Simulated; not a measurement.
# HfS2 (P-3m1): band gap by G0W0 on HSE06

How far does one-shot GW move the HSE06 gap of HfS2 (P-3m1)?

Program: an electronic-structure code. Level of theory: HSE06, then G0W0 on it, plane waves, PAW. Results are calculated unless marked as measured.

**What was measured.**

- Gap 1.96 eV: fundamental indirect gap, quoted from earlier experiment; bulk crystal (quoted in “Stress-Tuned Optical Transitions in Layered 1T-MX2 (M= Hf, Zr, Sn; X= S, Se) Crystals”, 2022, arxiv:2210.12074).

This is a report of a sequence of runs, with most program output left out.

In doubt: masses and optical values from hybrid runs of this build are listed as unsure (step 3), which bears on the screening that GW takes from such a start.

### Step 1. Set-up

The structure is trigonal, space group P-3m1 (No. 164). The conventional cell has a = 3.635 Å, b = 3.635 Å, c = 5.850 Å, α = 90.00°, β = 90.00°, γ = 120.00°. Nearest to Hf lie 6 S at 2.55 Å. Nearest to S lie 3 Hf at 2.55 Å. Farther neighbours and most contacts between anions are not listed.

Coordinates:

```cif
data_structure
_symmetry_space_group_name_H-M 'P 1'
_symmetry_Int_Tables_number 1
_cell_length_a 3.6350
_cell_length_b 3.6350
_cell_length_c 5.8500
_cell_angle_alpha 90.000
_cell_angle_beta 90.000
_cell_angle_gamma 120.000
_cell_volume 66.94
loop_
_atom_site_label
_atom_site_type_symbol
_atom_site_fract_x
_atom_site_fract_y
_atom_site_fract_z
_atom_site_occupancy
Hf1 Hf 0.00000 0.00000 0.00000 1
S2 S 0.66667 0.33333 0.75306 1
S3 S 0.33333 0.66667 0.24694 1
```

Geometry: measured lattice cell, ions relaxed with PBE; the structure entry is the Materials Project's. The runs that relaxed it are not among those shown. Spin-orbit coupling is left out unless a step names it.

### Step 2. HSE06 levels on the mesh and at the corners of the zone

HSE06 mixes in a quarter of exact exchange at short range. Exchange couples all pairs of k points, which makes a full band path dear, so levels are read on the mesh and at chosen points.

This step: DFT, HSE06, plane waves, PAW; PAW set soft_1.

File input.yaml:

```yaml
crystal:
  lattice:
    - [3.635, 0.0, 0.0]
    - [-1.8175, 3.148002, 0.0]
    - [0.0, 0.0, 5.85]
  atoms:
    - { symbol: Hf, position: [0.0, 0.0, 0.0] }
    - { symbol: S, position: [0.6666666667, 0.3333333333, 0.753059903] }
    - { symbol: S, position: [0.3333333333, 0.6666666667, 0.246940097] }
kpoints:
  mp_grid: { grid: [6, 6, 4] }
  band_path:
    path:
      - [0.0, 0.0, 0.0]
      - [0.50000002, -3.0e-08, 0.0]
      - [0.33333335, 0.33333329, 0.0]
      - [0.0, 0.0, 0.5]
      - [0.50000002, -3.0e-08, 0.5]
      - [0.33333335, 0.33333329, 0.5]
      - [0.033333335, 0.033333329, 0.0]
      - [0.0, 0.25, 0.25]
    npoints: 1
hamiltonian:
  xc: hse06
  pseudopotentials: { kind: paw, paw: { folder: soft_1 } }
scf:
  occupations: { method: fixed }
  n_extra_bands: 5
output:
  eigenvalues: true
```

Launch:

```sh
$ dft run input.yaml --threads 3 --pin off --max-ram 92160MiB --backend cuda --events-out ev --progress --plain --runs-dir out --devices 1 --max-vram 13GiB
```

Run time: 21 s. Hardware: 1 × NVIDIA H100 80GB HBM3 (shared by 6 runs) with 3 threads of AMD EPYC 7R13 (Zen 3), shared host; peak memory 1.2 GiB.

This step gave:

```
gap                     : 1.809 eV
valence top at          : k = (0.033, 0.033, 0.000)
conduction bottom at    : L
least direct gap        : 2.802 eV
exact-exchange fraction : 0.25
```

The gap is indirect, with the least direct gap 0.99 eV higher.

### Step 3. G0W0 on the 6×6×4 mesh

G0W0 replaces the xc potential by the self-energy, built once from these orbitals. Only a window of levels is corrected, while the sums run over the empty bands that the input names. This step takes PAW set soft_1 files.

This step: G0W0 on HSE06, plane waves, PAW; PAW set soft_1.

input.yaml, the sections that differ from step 2:

```yaml
kpoints:
  mp_grid: { grid: [6, 6, 4] }
scf:
  occupations: { method: fixed }
gw:
  n_empty_bands: 199
  ecut_chi: 120
  qp_bands: [v2, c2]
  qp_kpoints: band_edges
  screening: { model: contour_deformation }
# crystal, hamiltonian: as in step 2
# output: removed
```

Run time: 73 s. Hardware: 1 × NVIDIA H100 80GB HBM3 (shared by 6 runs) with 3 threads; peak memory 1.6 GiB.

This step gave:

```yaml
bands_summed: 218
rpa_eps_infinity_on_this_mesh_eigenvalues: 4.112, 7.593, 7.593
plane_waves_in_the_screening_matrix: 197
q_points_in_the_mesh: 144
g0w0_gap_on_the_mesh: 2.228 eV
k_of_the_valence_top: 0, 0, 0
k_of_the_conduction_bottom: 0, -0.5, -0.5
starting_gap_on_the_mesh: 1.817 eV
z_at_the_valence_top: 0.7789
z_at_the_conduction_bottom: 0.7959
least_direct_g0w0_gap_on_the_computed_points: 3.196 eV
```

The gap on the mesh goes from 1.82 eV to 2.23 eV, a correction of +0.41 eV. Between the two edge states, bare exchange in place of the xc potential would open the gap by 6.01 eV, and correlation takes back 5.59 eV.

Limits: finite bands, cutoff and mesh; no spin-orbit coupling. v1 is the top filled band, c1 the lowest empty one. Levels before and after the correction, in eV, zero at the valence-band top of each column:

|  | conduction bottom | valence top |
| --- | --- | --- |
| HSE06 | 1.82 | 0.00 |
| G0W0 | 2.23 | 0.00 |

|  | level | occupation | energy (eV) |
| --- | --- | --- | --- |
| HSE06 | Γ v2 | 2 | -0.162 |
| HSE06 | Γ v1 | 2 | 0.000 |
| HSE06 | Γ c1-c2 | 0 | 2.837 |
| HSE06 | (0 -0.5 -0.5) v2 | 2 | -1.296 |
| HSE06 | (0 -0.5 -0.5) v1 | 2 | -1.050 |
| HSE06 | (0 -0.5 -0.5) c1 | 0 | 1.817 |
| HSE06 | (0 -0.5 -0.5) c2 | 0 | 5.080 |
| G0W0 | Γ v2 | 2 | -0.160 |
| G0W0 | Γ v1 | 2 | 0.000 |
| G0W0 | Γ c1-c2 | 0 | 3.281 |
| G0W0 | (0 -0.5 -0.5) v2 | 2 | -1.295 |
| G0W0 | (0 -0.5 -0.5) v1 | 2 | -1.040 |
| G0W0 | (0 -0.5 -0.5) c1 | 0 | 2.228 |
| G0W0 | (0 -0.5 -0.5) c2 | 0 | 5.498 |

Mean over the mesh in bins of 0.25 1/Å. Static inverse dielectric function, diagonal against length of q+G:

| length of q+G (Å⁻¹) | static inverse dielectric function, diagonal |
| --- | --- |
| 0.32 | 0.201 |
| 0.48 | 0.228 |
| 0.74 | 0.289 |
| 1.00 | 0.356 |
| 1.24 | 0.426 |
| 1.51 | 0.500 |
| 1.77 | 0.569 |
| 2.01 | 0.626 |
| 2.25 | 0.679 |
| 2.50 | 0.725 |
| 2.75 | 0.764 |
| 3.00 | 0.796 |
| 3.25 | 0.826 |
| 3.51 | 0.851 |
| 3.76 | 0.874 |
| 4.01 | 0.894 |
| 4.25 | 0.912 |
| 4.50 | 0.928 |
| 4.75 | 0.941 |
| 5.00 | 0.953 |
| 5.25 | 0.962 |
| 5.50 | 0.970 |

The parts of the quasiparticle energy at the two band edges (eV; QP = start + Σx + Σc − Vxc):

| run | edge | start | Σx | Σc | Vxc | Z | QP |
| --- | --- | --- | --- | --- | --- | --- | --- |
| G0W0 | valence top | 8.02 | -18.41 | 1.66 | -16.54 | 0.78 | 7.80 |
| G0W0 | conduction bottom | 9.84 | -9.60 | -3.94 | -13.73 | 0.80 | 10.03 |

For a hybrid start, Vxc holds its share of exact exchange.

The mesh misses an edge: the HSE06 gap is 1.82 eV on it and 1.81 eV over the chosen points and its own mesh together. Taking the shift of +0.41 eV as rigid gives 2.22 eV for the zone.

### Step 4. Results

| Item | Value |
| --- | --- |
| HSE06 gap | 1.81 eV, indirect |
| G0W0 gap on the mesh | 2.23 eV, from k = Γ to k = (0.000, -0.500, -0.500) |
| G0W0 gap over the zone (rigid shift) | 2.22 eV |
| GW settings | 6×6×4 mesh, 199 empty bands, screening to 120 eV, PAW set soft_1 files |
| known limits | not at the basis limit; no spin-orbit coupling |

What this shows: The correction moves the gap on the mesh from 1.82 eV to 2.23 eV (+0.41 eV): the valence edge shifts by −0.22 eV and the conduction edge by +0.19 eV on the run's own scale. Z is 0.78 and 0.80 at the edges, as usual for well-defined quasiparticles. The GW step took 73 s, about 3.5 times the 21 s of the HSE06 step. Bands and cutoff are finite, so the gap is not at the basis limit. The miss can reach some tenths of an eV and take either sign; the mesh is an error of its own. Against experiment, by G0W0@HSE06: the gap of 2.22 eV lies +0.26 eV from the measured 1.96 eV (indirect, quoted 2022). The calculation has static nuclei and no excitons; a measured gap holds zero-point and thermal motion, which mostly lowers it. The many-body steps are scalar-relativistic: spin-orbit coupling is not in them.

[Paths, hosts, dates, memory and timing lines, banners, echoed tables and standing remarks are left out of the program output.]

[Logs are printed without paths, hosts, clocks, repeated set-up lines and the standing remarks that a program may print on its own settings, such as how far it seeks lower states.]

[Runs of the session that timed out or met a known fault of the program may be left out.]

[Cells called generated may have been cut or substituted from an entry of the Crystallography Open Database or the Materials Project.]

[Hosts, paths, dates, database ids (printed as entryN), source tags and the programs' standing remarks are cut or masked in the printed files.]
